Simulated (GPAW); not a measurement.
# The O K excitation threshold of Cs2O (R-3m) under uniform strain

For each volume the threshold was computed as E(hole) − E(ground) plus the lowest empty eigenvalue of the hole cell (GPAW, LDA, 9-atom cell, total energies on 2×2×2 k points, the eigenvalue on 3×3×3, hole spin-paired). The values are raw, 9 eV above the value with the free atom's term for the hole's spin taken off; only their change is used. The threshold is the spectrum's zero, where absorption may be weak, not the visible edge.

| volume | ln(V/V₀) | threshold (eV) |
| --- | --- | --- |
| V × 0.91 | -0.09431 | 531.813 |
| V × 0.97 | -0.03046 | 531.553 |
| V × 1 | +0.00000 | 531.443 |
| V × 1.03 | +0.02956 | ? |

**Question.** Fit a straight line in ln(V/V₀), give its slope, and predict the threshold at V × 1.03.

The means of the given rows are x̄ = -0.04159 and Ē = 531.603 eV. Σ(x − x̄)(E − Ē) = -0.01828 and Σ(x − x̄)² = 0.004633, so the slope is -3.95 eV, and the line passes the given rows within 0.006 eV. At x = +0.02956 it gives 531.603 + (-3.95) × (+0.07115) = 531.322 eV. The run gives 531.341 eV, a miss of -0.019 eV over a total move of -0.472 eV. The slope is the clamped-ion volume deformation potential of the lowest empty level of the hole cell on this mesh (the hole may pull it below the band edge) against the O 1s level, with the hole's relaxation included: the threshold falls by 0.039 eV for 1 % of expansion. The charged cell's image error also scales with the cell's size and isn't taken out.

Wall times in the study that this comes from, which may hold more runs than are used here (GPAW, LDA, Cs2O, cutoff 500 eV), all on 2 MPI ranks of Arm Neoverse V2, shared host:

| run | atoms | k-mesh | spectrum's k-mesh | empty bands | core hole | wall time |
| --- | --- | --- | --- | --- | --- | --- |
| SCF | 3 | 7×7×7 | – | – | – | 78 s |
| core-level spectrum | 9 | 2×2×2 | 3×3×3 | 180 | FCH | 4.6 min |
| core-level spectrum | 9 | 2×2×2 | 3×3×3 | 164 | FCH | 3.7 min |
| core-level spectrum | 9 | 2×2×2 | 3×3×3 | 174 | FCH | 4.1 min |
| core-level spectrum | 9 | 2×2×2 | 3×3×3 | 185 | FCH | 4.9 min |

[Hosts, paths, dates, database ids (printed as entryN), source tags and the programs' standing remarks are cut or masked in the printed files.]

[Lists of maxima count a maximum above −3 eV only where it reaches 4 % of the highest in the window and stands out from its surroundings by 2 % of it (1.5 % where it reaches 55 %); shoulders and weaker maxima are passed over, and of the rest the first, up to two pre-edge ones and the few strongest are named.]
